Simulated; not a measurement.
# MgRh2O4 (Fd-3m): V_Rh, q = −1

Wanted: the geometry of V_Rh at charge −1 in MgRh2O4 (Fd-3m), and the states that it brings. We take a cell of 56 host atoms with 1 Rh taken out.

Method: plane-wave PAW DFT, PBEsol; relaxation and single points of a defect supercell at fixed charge in a uniform background.

## (1) Starting point

The cell holds 55 atoms: 8 Mg, 15 Rh and 32 O. Its edges and angles: a = 8.527 Å, b = 8.527 Å, c = 8.527 Å, α = 90.0°, β = 90.0°, γ = 90.0°. It derives from MgRh2O4 (space group Fd-3m). Nearest the centre at fractional (0.375, 0.125, 0.375): O41 at 2.04 Å, O44 at 2.04 Å, O54 at 2.04 Å, O36 at 2.04 Å, O28 at 2.04 Å, O32 at 2.04 Å, Rh10 at 3.01 Å, Rh16 at 3.01 Å. The cell carries charge −1.

The host's dielectric constants go in as inputs: 7.23 for the electrons alone, 10.77 with the ions, computed on the host (DFPT, PBEsol).

The cell's shortest repeat is 8.5 Å.

The total moment is held at 2 μB.

## (2) Relaxing the atoms, PBEsol

Random displacements of about 0.05 Å break the site symmetry at the start, so that the relaxation can reach a distorted minimum if there is one. Forces are taken at the zone centre alone. The cell holds 1 electron more than the neutral one, with a uniform background that keeps it neutral on the whole. The moment is locked at 2 μB to get this spin state; other moments, where tried, are runs of their own.

The input, qm1_M2.relax/input.yaml:

```yaml
crystal:
  lattice:
    - [8.52662362, 0.0, 0.0]
    - [0.0, 8.52662362, 0.0]
    - [0.0, 0.0, 8.52662362]
  atoms:
    - { symbol: Mg, position: [0.25, 0.25, 0.75] }
    - { symbol: Mg, position: [0.25, 0.75, 0.25] }
    - { symbol: Mg, position: [0.75, 0.25, 0.25] }
    - { symbol: Mg, position: [0.75, 0.75, 0.75] }
    - { symbol: Mg, position: [0.0, 0.0, 0.5] }
    - { symbol: Mg, position: [0.0, 0.5, 0.0] }
    - { symbol: Mg, position: [0.5, 0.0, 0.0] }
    - { symbol: Mg, position: [0.5, 0.5, 0.5] }
    - { symbol: Rh, position: [0.375, 0.375, 0.125] }
    - { symbol: Rh, position: [0.375, 0.875, 0.625] }
    - { symbol: Rh, position: [0.875, 0.375, 0.625] }
    - { symbol: Rh, position: [0.875, 0.875, 0.125] }
    - { symbol: Rh, position: [0.375, 0.625, 0.875] }
    - { symbol: Rh, position: [0.875, 0.125, 0.875] }
    - { symbol: Rh, position: [0.875, 0.625, 0.375] }
    - { symbol: Rh, position: [0.125, 0.375, 0.375] }
    - { symbol: Rh, position: [0.125, 0.875, 0.875] }
    - { symbol: Rh, position: [0.625, 0.375, 0.875] }
    - { symbol: Rh, position: [0.625, 0.875, 0.375] }
    - { symbol: Rh, position: [0.125, 0.125, 0.125] }
    - { symbol: Rh, position: [0.125, 0.625, 0.625] }
    - { symbol: Rh, position: [0.625, 0.125, 0.625] }
    - { symbol: Rh, position: [0.625, 0.625, 0.125] }
    - { symbol: O, position: [0.11403531, 0.38596469, 0.61403531] }
    - { symbol: O, position: [0.11403531, 0.88596469, 0.11403531] }
    - { symbol: O, position: [0.61403531, 0.38596469, 0.11403531] }
    - { symbol: O, position: [0.61403531, 0.88596469, 0.61403531] }
    - { symbol: O, position: [0.13596469, 0.13596469, 0.36403531] }
    - { symbol: O, position: [0.13596469, 0.63596469, 0.86403531] }
    - { symbol: O, position: [0.63596469, 0.13596469, 0.86403531] }
    - { symbol: O, position: [0.63596469, 0.63596469, 0.36403531] }
    - { symbol: O, position: [0.36403531, 0.36403531, 0.36403531] }
    - { symbol: O, position: [0.36403531, 0.86403531, 0.86403531] }
    - { symbol: O, position: [0.86403531, 0.36403531, 0.86403531] }
    - { symbol: O, position: [0.86403531, 0.86403531, 0.36403531] }
    - { symbol: O, position: [0.36403531, 0.13596469, 0.13596469] }
    - { symbol: O, position: [0.36403531, 0.63596469, 0.63596469] }
    - { symbol: O, position: [0.86403531, 0.13596469, 0.63596469] }
    - { symbol: O, position: [0.86403531, 0.63596469, 0.13596469] }
    - { symbol: O, position: [0.38596469, 0.38596469, 0.88596469] }
    - { symbol: O, position: [0.38596469, 0.88596469, 0.38596469] }
    - { symbol: O, position: [0.88596469, 0.38596469, 0.38596469] }
    - { symbol: O, position: [0.88596469, 0.88596469, 0.88596469] }
    - { symbol: O, position: [0.38596469, 0.11403531, 0.61403531] }
    - { symbol: O, position: [0.38596469, 0.61403531, 0.11403531] }
    - { symbol: O, position: [0.88596469, 0.11403531, 0.11403531] }
    - { symbol: O, position: [0.88596469, 0.61403531, 0.61403531] }
    - { symbol: O, position: [0.13596469, 0.36403531, 0.13596469] }
    - { symbol: O, position: [0.13596469, 0.86403531, 0.63596469] }
    - { symbol: O, position: [0.63596469, 0.36403531, 0.63596469] }
    - { symbol: O, position: [0.63596469, 0.86403531, 0.13596469] }
    - { symbol: O, position: [0.11403531, 0.11403531, 0.88596469] }
    - { symbol: O, position: [0.11403531, 0.61403531, 0.38596469] }
    - { symbol: O, position: [0.61403531, 0.11403531, 0.38596469] }
    - { symbol: O, position: [0.61403531, 0.61403531, 0.88596469] }
  host:
    repeats: [1, 1, 1]
    atoms:
      - { symbol: Mg, position: [0.25, 0.25, 0.75] }
      - { symbol: Mg, position: [0.25, 0.75, 0.25] }
      # ... 54 more atoms of the perfect host
total_charge: -1
basis:
  ecutwfc: 420
  xc_grid: 2
hamiltonian:
  xc: pbesol
kpoints:
  mp_grid: { grid: [1, 1, 1] }
magnetization:
  spin_polarized: true
  initial_magnetization: 2
  spin_locking: { lock_magnetization: hard }
scf:
  occupations: { method: fixed }
  max_iter: 60
output:
  forces: true
  charged_corrections:
    epsilon: 7.23
    static_epsilon: 10.77
    defect_position: [0.375, 0.125, 0.375]
relax:
  f_tol: 0.02
  max_steps: 80
  random_displacement: { amplitude: 0.05, seed: 7328 }
checkpoint:
  write: "../qm1_M2.relax.run"
  compress: false
  write_wavefunctions: true
  write_every: 100000
```

Command:

```sh
> dft run input.yaml --threads 4 --pin off --max-ram 6594MiB --backend cpu --events-out ev --progress --plain --runs-dir out
```

Numbers of over 12 decimals in the logs are rounded to 6 here.

The program printed:

```text
[... repeated set-up lines and file paths are left out, and long positions are rounded to six places ...]
Engine: dft, aarch64-unknown-linux-gnu
Pseudopotentials: kind: paw
Pseudopotential: Mg, paw, valence charge 10, recommended cutoff 420 eV (normal), Mg.paw
Pseudopotential: Rh, paw, valence charge 17, recommended cutoff 420 eV (normal), Rh.paw
Pseudopotential: O, paw, valence charge 6, recommended cutoff 420 eV (normal), O.paw
Functional definition: PBEsol
  exchange = pbesol_x
  correlation = pbesol_c
Crystal: 55 atoms, lattice volume = 619.914 Å³
Basis set: ecut = 420 eV, 12149 PW (Γ), exchange–correlation on 120×120×120 points (8 copies of the dense FFT grid, shifted against one another)
Bands: 320, of which v1, the nominal top of the filled ones, is band 264 counted from 1 (263 counted from 0)
Symmetry: 1 space group operations
k-points: 1
Non-local potential: Mg, projectors of the file, l = 0: 3, l = 1: 2, l = 2: 1
Non-local potential: Rh, projectors of the file, l = 0: 3, l = 1: 2, l = 2: 2, l = 3: 1
Non-local potential: O, projectors of the file, l = 0: 2, l = 1: 2, l = 2: 1
PAW form: soft (Blöchl's): semilocal exchange-correlation on the pseudo side does not see the compensation charge
PAW frozen core: Mg, regenerated for the run's functional, and the local potential with it (the file was generated under x = pbe(κ = 0.804, μ = 0.219515), c = pbe(β = 0.066725))
PAW frozen core: Rh, regenerated for the run's functional, and the local potential with it (the file was generated under x = pbe(κ = 0.804, μ = 0.219515), c = pbe(β = 0.066725))
PAW frozen core: O, regenerated for the run's functional, and the local potential with it (the file was generated under x = pbe(κ = 0.804, μ = 0.219515), c = pbe(β = 0.066725))
PAW one-centre angular grid: Mg, 110 points (default); XC on 64 Gauss nodes
PAW one-centre angular grid: Rh, 590 points (default); XC on 64 Gauss nodes
PAW one-centre angular grid: O, 110 points (default); XC on 64 Gauss nodes
Initial density: superposition of atomic densities (chi_scale 0.1, normalization cell, long waves kept (reshape's long-wave potential 0.27 eV rms))
Starting moments: Σ|m| = 2 μB on 55 of 55 sites
Initial wavefunctions: pseudopotential atomic-orbital guess
Functional: x = pbesol(κ = 0.804, μ = 0.123457), c = pbesol(β = 0.046)
SCF iter   1: F=—  HF=-128305.451208 eV  |F-HF|=—  |Δ(HF+E_count)|=         —  Δρ=6.84e-2 (↑6.78e-2 ↓6.84e-2)  dr2=3.58e1  dr2_m=3.76e-1  M=2.000 μB ∫|m|=2.149 μB  β_m=0.30  ethr=3.10e-3  ⟨swp⟩=5.0  Hψ=2148  notcnv=0  defer=106
preconditioner: auto → Resta (q_TF=auto, 2.656 Å⁻¹)  ε∞=7.7  [insulator: Δε(μ)=0.061 eV  Ē_g=10.721 eV  n_scr=178 (ndim 8)  ℏωp=27.7 eV  f_vac=0.003  ε∞_Penn≈7.7]
spin=Collinear: Resta preconditioning applied to the charge; magnetization (m = ρ↑ − ρ↓) channel mixes plain (no charge-response kernel on spin).
SCF iter   2: F=—  HF=-128301.247134 eV  |F-HF|=—  |Δ(HF+E_count)|=    4.20e0  Δρ=4.63e-2 (↑4.63e-2 ↓4.60e-2)  dr2=1.33e1  dr2_m=1.85e-1  M=2.000 μB ∫|m|=2.156 μB  β_m=0.51  ethr=3.10e-3  ⟨swp⟩=2.0  Hψ=719  notcnv=0  defer=101
SCF iter   3: F=—  HF=-128299.225835 eV  |F-HF|=—  |Δ(HF+E_count)|=    2.02e0  Δρ=1.99e-2 (↑1.44e-2 ↓1.99e-2)  dr2=4.53e0  dr2_m=2.52e-1  M=2.000 μB ∫|m|=2.200 μB  β_m=0.53  ethr=2.51e-3  ⟨swp⟩=2.0  Hψ=948  notcnv=0  defer=105
SCF iter   4: F=—  HF=-128299.055136 eV  |F-HF|=—  |Δ(HF+E_count)|=   1.71e-1  Δρ=1.37e-2 (↑5.32e-3 ↓1.37e-2)  dr2=2.73e0  dr2_m=1.77e-1  M=2.000 μB ∫|m|=2.221 μB  β_m=0.45  ethr=8.57e-4  ⟨swp⟩=2.5  Hψ=1040  notcnv=0  defer=107
SCF iter   5: F=—  HF=-128298.852400 eV  |F-HF|=—  |Δ(HF+E_count)|=   2.03e-1  Δρ=5.69e-3 (↑2.80e-3 ↓5.69e-3)  dr2=4.68e-1  dr2_m=3.21e-2  M=2.000 μB ∫|m|=2.229 μB  β_m=0.55  ethr=5.18e-4  ⟨swp⟩=2.0  Hψ=714  notcnv=0  defer=106
SCF iter   6: F=—  HF=-128298.877950 eV  |F-HF|=—  |Δ(HF+E_count)|=   2.56e-2  Δρ=6.60e-3 (↑2.31e-3 ↓6.60e-3)  dr2=5.35e-1  dr2_m=4.83e-2  M=2.000 μB ∫|m|=2.235 μB  β_m=0.52  ethr=8.86e-5  ⟨swp⟩=2.5  Hψ=780  notcnv=0  defer=108
SCF iter   7: F=—  HF=-128298.880573 eV  |F-HF|=—  |Δ(HF+E_count)|=   2.62e-3  Δρ=2.83e-3 (↑1.48e-3 ↓2.83e-3)  dr2=1.24e-1  dr2_m=7.28e-3  M=2.000 μB ∫|m|=2.239 μB  β_m=0.50  ethr=8.86e-5  ⟨swp⟩=2.0  Hψ=610  notcnv=0  defer=108
SCF iter   8: F=—  HF=-128298.899128 eV  |F-HF|=—  |Δ(HF+E_count)|=   1.86e-2  Δρ=5.72e-3 (↑7.04e-4 ↓5.72e-3)  dr2=2.95e-1  dr2_m=4.33e-2  M=2.000 μB ∫|m|=2.247 μB  β_m=0.39  ethr=2.35e-5  ⟨swp⟩=2.5  Hψ=825  notcnv=0  defer=108  recentre
SCF iter   9: F=—  HF=-128298.888563 eV  |F-HF|=—  |Δ(HF+E_count)|=   1.06e-2  Δρ=1.48e-3 (↑7.16e-4 ↓1.48e-3)  dr2=3.45e-2  dr2_m=2.10e-3  M=2.000 μB ∫|m|=2.242 μB  β_m=0.44  ethr=2.35e-5  ⟨swp⟩=2.0  Hψ=662  notcnv=0  defer=108
SCF iter  10: F=—  HF=-128298.895519 eV  |F-HF|=—  |Δ(HF+E_count)|=   6.96e-3  Δρ=6.32e-4 (↑2.94e-4 ↓6.32e-4)  dr2=5.55e-3  dr2_m=3.93e-4  M=2.000 μB ∫|m|=2.245 μB  β_m=0.46  ethr=6.53e-6  ⟨swp⟩=2.0  Hψ=826  notcnv=0  defer=108
SCF iter  11: F=—  HF=-128298.897006 eV  |F-HF|=—  |Δ(HF+E_count)|=   1.49e-3  Δρ=3.68e-4 (↑1.35e-4 ↓3.68e-4)  dr2=1.47e-3  dr2_m=1.74e-4  M=2.000 μB ∫|m|=2.245 μB  β_m=0.49  ethr=1.05e-6  ⟨swp⟩=2.0  Hψ=924  notcnv=0  defer=108
SCF iter  12: F=—  HF=-128298.897503 eV  |F-HF|=—  |Δ(HF+E_count)|=   4.98e-4  Δρ=2.75e-4 (↑9.33e-5 ↓2.75e-4)  dr2=8.89e-4  dr2_m=9.21e-5  M=2.000 μB ∫|m|=2.245 μB  β_m=0.47  ethr=2.79e-7  ⟨swp⟩=2.0  Hψ=816  notcnv=0  defer=108
SCF iter  13: F=—  HF=-128298.897628 eV  |F-HF|=—  |Δ(HF+E_count)|=   1.24e-4  Δρ=1.21e-4 (↑4.58e-5 ↓1.21e-4)  dr2=1.64e-4  dr2_m=1.82e-5  M=2.000 μB ∫|m|=2.245 μB  β_m=0.53  ethr=1.68e-7  ⟨swp⟩=2.0  Hψ=788  notcnv=0  defer=108
SCF iter  14: F=—  HF=-128298.897656 eV  |F-HF|=—  |Δ(HF+E_count)|=   2.83e-5  Δρ=4.98e-5 (↑2.98e-5 ↓4.98e-5)  dr2=3.79e-5  dr2_m=2.71e-6  M=2.000 μB ∫|m|=2.244 μB  β_m=0.55  ethr=3.10e-8  ⟨swp⟩=2.0  Hψ=796  notcnv=0  defer=108
SCF iter  15: F=—  HF=-128298.897658 eV  |F-HF|=—  |Δ(HF+E_count)|=   1.68e-6  Δρ=3.17e-5 (↑1.42e-5 ↓3.17e-5)  dr2=1.22e-5  dr2_m=1.15e-6  M=2.000 μB ∫|m|=2.244 μB  β_m=0.58  ethr=7.18e-9  ⟨swp⟩=2.0  Hψ=834  notcnv=0  defer=108
SCF iter  16: F=—  HF=-128298.897660 eV  |F-HF|=—  |Δ(HF+E_count)|=   2.25e-6  Δρ=1.82e-5 (↑7.02e-6 ↓1.82e-5)  dr2=3.92e-6  dr2_m=4.07e-7  M=2.000 μB ∫|m|=2.244 μB  β_m=0.60  ethr=1.89e-9  ⟨swp⟩=3.0  Hψ=1458  notcnv=0
SCF iter  17: F=—  HF=-128298.897660 eV  |F-HF|=—  |Δ(HF+E_count)|=   3.29e-7  Δρ=1.28e-5 (↑3.63e-6 ↓1.28e-5)  dr2=1.94e-6  dr2_m=2.05e-7  M=2.000 μB ∫|m|=2.244 μB  β_m=0.57  ethr=7.43e-10  ⟨swp⟩=2.0  Hψ=1172  notcnv=0
[...]
[... the SCF cycles and remarks between the steps are left out from here to the last step ...]
relax step   2: F+E_penalty+E_count = -128301.10136273 eV  Δ(F+E_penalty+E_count) = -2.204e0 eV  max|allowed force component| = 1.000e0 eV/Å  Δτ_max = 0.1952 Å  (9 SCF iters, dr2 threshold 1.00e-4 eV, accepted)
relax step   3: F+E_penalty+E_count = -128301.47789321 eV  Δ(F+E_penalty+E_count) = -3.765e-1 eV  max|allowed force component| = 2.911e-1 eV/Å  Δτ_max = 0.1305 Å  (9 SCF iters, dr2 threshold 6.25e-5 eV, accepted)
relax step   4: F+E_penalty+E_count = -128301.53355583 eV  Δ(F+E_penalty+E_count) = -5.566e-2 eV  max|allowed force component| = 3.675e-2 eV/Å  Δτ_max = 0.0413 Å  (9 SCF iters, dr2 threshold 7.17e-6 eV, accepted)
SCF iter   1: F=—  HF=-128301.534939 eV  |F-HF|=—  |Δ(HF+E_count)|=         —  Δρ=7.96e-4 (↑7.85e-4 ↓7.96e-4)  dr2=1.93e-3  dr2_m=6.01e-5  M=2.000 μB ∫|m|=2.258 μB  β_m=0.30  ethr=2.32e-6  ⟨swp⟩=4.0  Hψ=1300  notcnv=0  defer=108
SCF iter   2: F=—  HF=-128301.534863 eV  |F-HF|=—  |Δ(HF+E_count)|=   7.65e-5  Δρ=5.59e-4 (↑5.53e-4 ↓5.59e-4)  dr2=8.88e-4  dr2_m=2.85e-5  M=2.000 μB ∫|m|=2.258 μB  β_m=0.61  ethr=3.65e-7  ⟨swp⟩=1.0  Hψ=708  notcnv=0  defer=98
SCF iter   3: F=—  HF=-128301.534885 eV  |F-HF|=—  |Δ(HF+E_count)|=   2.21e-5  Δρ=1.57e-4 (↑9.51e-5 ↓1.57e-4)  dr2=3.39e-4  dr2_m=1.69e-5  M=2.000 μB ∫|m|=2.258 μB  β_m=0.51  ethr=1.68e-7  ⟨swp⟩=2.0  Hψ=1020  notcnv=0  defer=98
SCF iter   4: F=—  HF=-128301.534843 eV  |F-HF|=—  |Δ(HF+E_count)|=   4.18e-5  Δρ=3.67e-5 (↑2.30e-5 ↓3.67e-5)  dr2=1.85e-5  dr2_m=9.09e-7  M=2.000 μB ∫|m|=2.258 μB  β_m=0.48  ethr=6.42e-8  ⟨swp⟩=2.0  Hψ=801  notcnv=0  defer=98
SCF iter   5: F=—  HF=-128301.534259 eV  |F-HF|=—  |Δ(HF+E_count)|=   5.84e-4  Δρ=1.37e-5 (↑1.36e-5 ↓1.37e-5)  dr2=2.21e-6  dr2_m=3.05e-8  M=2.000 μB ∫|m|=2.258 μB  β_m=0.69  ethr=3.50e-9  ⟨swp⟩=2.0  Hψ=816  notcnv=0  defer=98
SCF iter   6: F=—  HF=-128301.534260 eV  |F-HF|=—  |Δ(HF+E_count)|=   6.63e-7  Δρ=7.13e-6 (↑4.95e-6 ↓7.13e-6)  dr2=1.00e-6  dr2_m=2.67e-8  M=2.000 μB ∫|m|=2.258 μB  β_m=0.63  ethr=4.19e-10  ⟨swp⟩=2.0  Hψ=934  notcnv=0  defer=98
SCF iter   7: F=—  HF=-128301.534260 eV  |F-HF|=—  |Δ(HF+E_count)|=   1.13e-8  Δρ=3.60e-6 (↑2.00e-6 ↓3.60e-6)  dr2=2.35e-7  dr2_m=9.41e-9  M=2.000 μB ∫|m|=2.258 μB  β_m=0.62  ethr=1.90e-10  ⟨swp⟩=2.0  Hψ=865  notcnv=0  defer=98
SCF iter   8: F=-128301.534260 eV  HF=-128301.534260 eV  |F-HF|=1.84e-8  |Δ(HF+E_count)|=   1.72e-8  Δρ=1.51e-6 (↑1.27e-6 ↓1.51e-6)  dr2=5.89e-8  dr2_m=7.01e-10  M=2.000 μB ∫|m|=2.258 μB  ethr=1.89e-11  ⟨swp⟩=3.0  Hψ=1555  notcnv=0
SCF 5 converged in 8 iterations: F = -128301.534260 eV  dr2 = 5.89e-8
relax step   5: F+E_penalty+E_count = -128301.53425993 eV  Δ(F+E_penalty+E_count) = -7.041e-4 eV  max|allowed force component| = 7.352e-3 eV/Å  Δτ_max = 0.0041 Å  (8 SCF iters, accepted)
NSCF: frozen V_eff on 1 k-points
the band table was solved once a step of the walk had ended and its energy, with any forces and stress, was formed, with the checks that follow a solve (2437 applications of the Hamiltonian). They found nothing against the state; [...]
SCF converged after 8 iterations
Stability checked in part: among states of this total moment the steps that led to this state did not find it unstable. No probe was made; neither looks for a lower state of another moment (fixed_total_moment; see scf.lower_state_search)
Magnetization: 2.0000 μB (265.0000 up, 263.0000 down)
Absolute magnetization: 2.1770 μB (∫|ρ↑−ρ↓|, with the PAW one-centre terms)
Spin contamination: 0.0041 ħ² per cell (⟨S²⟩ above its minimum at these occupations)
Per-site moments (μB) at R_I (Å): [(0.000183441, 0.805474), (0.000182848, 0.805357), (0.000183506, 0.805455), [... 52 left out ...]
Free energy (F): -128301.534260 eV
Harris-Foulkes:  -128301.534260 eV  (|F-HF|=1.84e-8)
Internal energy: -128301.534260 eV  (E = F + TS)
E sigma→0 (E₀):  -128301.534260 eV
Fermi energy:    11.834399 (↑ 11.863675, ↓ 11.425945) eV
--- Per-component energies (eV) ---
  E_band       = -5938.052576
  E_kinetic    = 14812.195466
  E_local      = -59482.987015  (includes V_loc(G=0)·N_el)
  E_nonlocal   = 7690.167995
  E_hartree    = 21959.389589
  E_xc         = -5859.545985
  E_vxc        = -7445.603635  (∫ρ·V_xc dr)
  E_paw        = -59986.616483  (= ΣΔE_a)
  E_vpaw       = -5430.703362  (= ΣTr[D̂ρ^β])
  E_aug_tail   = 0.095596  (compensation charges beyond the density's cutoff)
  E_ewald      = -47439.976531
  E_core_change = 5.743107  (= ΣΔE_core)
  E_smearing   = -0.000000  (= −TS)
  E_closure    = -0.000000  (closes the sum)
  E_deformation_potential = -18.072507  (in the stress; not in F)
  Σ components = -128301.534260   (vs F -128301.534260, Δ=0.00e0)
--- Forces (eV/Å), atoms counted from 1 ---
  atom   1  Mg     0.00070892    -0.00150331     0.00171885
  atom   2  Mg     0.00160771    -0.00421309     0.00065229
  [... 7 atoms left out ...]
  atom  10  Rh     0.00130400     0.00131399    -0.00208679
  [... 5 atoms left out ...]
  atom  16  Rh     0.00080290     0.00070959    -0.00535334
  [... 2 atoms left out ...]
  atom  19  Rh    -0.00106422     0.00195088     0.00013541
  atom  20  Rh     0.00247463     0.00735158     0.00043582
  [... 7 atoms left out ...]
  atom  28  O     -0.00125301    -0.00341850     0.00271178
  [... 3 atoms left out ...]
  atom  32  O      0.00260726     0.00049938     0.00309435
  [... 3 atoms left out ...]
  atom  36  O      0.00201789    -0.00492118    -0.00188078
  [... 4 atoms left out ...]
  atom  41  O      0.00017682     0.00217492    -0.00028110
  [... 2 atoms left out ...]
  atom  44  O     -0.00178092     0.00294724     0.00112047
  [... 9 atoms left out ...]
  atom  54  O      0.00190679     0.00200466    -0.00135555
  [... 1 atom left out ...]
  max |Σ_I F_I| component: 4.80e-5 eV/Å
--- Charged-cell corrections in eV (Makov–Payne, q = -1.000 e, ε = 10.770) ---
  F (periodic)     = -128301.534260  (uncorrected; the corrections below are reported, never added to it)
  E_corr1          = +0.222451  (monopole, q²α_M/2εL)
  F Makov-Payne    = -128301.311809  (F + E_corr1; no measured alignment; for a localised charge, not one spread in a band: unchecked)
  no potential alignment in this run, which stands beside a crystal: run the host's input off dft write-host-input, and read the two finished runs by dft place-levels (neither reads a slab, a wire or a sheet, whose cell leaves a vacuum)
--- Band table (eV) ---
  k-point 0 ↑: bands = ["-67.4031", "-67.4030", "-67.3954", "-67.3954", [... 312 left out ...] "19.6804", "19.7776", "19.7777", "19.8040"]
  k-point 0 ↓: bands = ["-67.2483", "-67.2481", "-67.2405", "-67.2404", [... 312 left out ...] "19.6946", "19.7899", "19.7900", "19.8568"]
--- Relaxed structure (5 steps of the walk, 5 accepted, 0 SCFs on fresh bases) ---
  F+E_penalty+E_count = -128301.53425993 eV   max|allowed force component| = 7.352e-3 eV/Å
  atoms:
    - { symbol: Mg, position: [0.253815, 0.245750, 0.750143] }
    - { symbol: Mg, position: [0.253764, 0.748446, 0.252775] }
    [... 7 atoms left out ...]
    - { symbol: Rh, position: [0.375569, 0.875737, 0.622804] }
    [... 5 atoms left out ...]
    - { symbol: Rh, position: [0.126332, 0.373224, 0.373569] }
    [... 2 atoms left out ...]
    - { symbol: Rh, position: [0.623795, 0.875731, 0.374574] }
    - { symbol: Rh, position: [0.126311, 0.124997, 0.125319] }
    [... 7 atoms left out ...]
    - { symbol: O, position: [0.109965, 0.144882, 0.353671] }
    [... 3 atoms left out ...]
    - { symbol: O, position: [0.354681, 0.389561, 0.353669] }
    [... 3 atoms left out ...]
    - { symbol: O, position: [0.354673, 0.144883, 0.108984] }
    [... 4 atoms left out ...]
    - { symbol: O, position: [0.395441, 0.859281, 0.394453] }
    [... 2 atoms left out ...]
    - { symbol: O, position: [0.395411, 0.104093, 0.639109] }
    [... 9 atoms left out ...]
    - { symbol: O, position: [0.640061, 0.104096, 0.394409] }
    [... 1 atom left out ...]
```

Elapsed: 44 s, on 4 threads of Arm Neoverse V2, shared host; peak memory 1.5 GiB; 2.9 min of CPU time.

The steps of the relaxation:

```tsv
step	energy less that of the first step (eV)	largest force component (eV/Å)
1	0.0000	2.8382
2	-2.2037	1.0003
3	-2.5802	0.2911
4	-2.6359	0.0367
5	-2.6366	0.0074
```

The atoms that moved most (Å, from the sites as typed, ahead of the random displacement, the mean shift of all atoms taken out):

```tsv
atom	dx	dy	dz	length
O41	0.080	-0.223	0.080	0.250
O28	-0.222	0.080	-0.080	0.249
O36	-0.080	0.080	-0.222	0.249
O32	-0.080	0.222	-0.080	0.249
O44	0.080	-0.080	0.222	0.249
O54	0.221	-0.080	0.080	0.249
Mg8	-0.032	0.010	-0.032	0.047
Mg3	0.009	-0.032	0.032	0.046
```

The largest force component ends at 0.0074 eV/Å, within the tolerance of 0.02 eV/Å. The energy fell by 2.64 eV, counted from the randomly displaced start.

The atoms nearest to the centre after the run:

```tsv
atom	distance (Å)
O44	2.266
O32	2.270
O54	2.273
O28	2.273
O41	2.278
O36	2.281
Rh22	2.994
Rh16	2.996
Rh10	2.997
Rh9	3.002
Rh19	3.003
Rh20	3.005
```

(Continued in part 2 of 2.)

[Logs are printed without paths, hosts, clocks, repeated set-up lines and the standing remarks that a program may print on its own settings, such as how far it seeks lower states.]

[Hosts, paths, dates, database ids (printed as entryN), source tags and the programs' standing remarks are cut or masked in the printed files.]

[A defect's name tells the site on which it was built; relaxed atoms can leave that site.]

[For some hosts the program warned that the k-mesh of the response run may be too coarse for force constants and the static dielectric constant; such warnings are not shown here.]
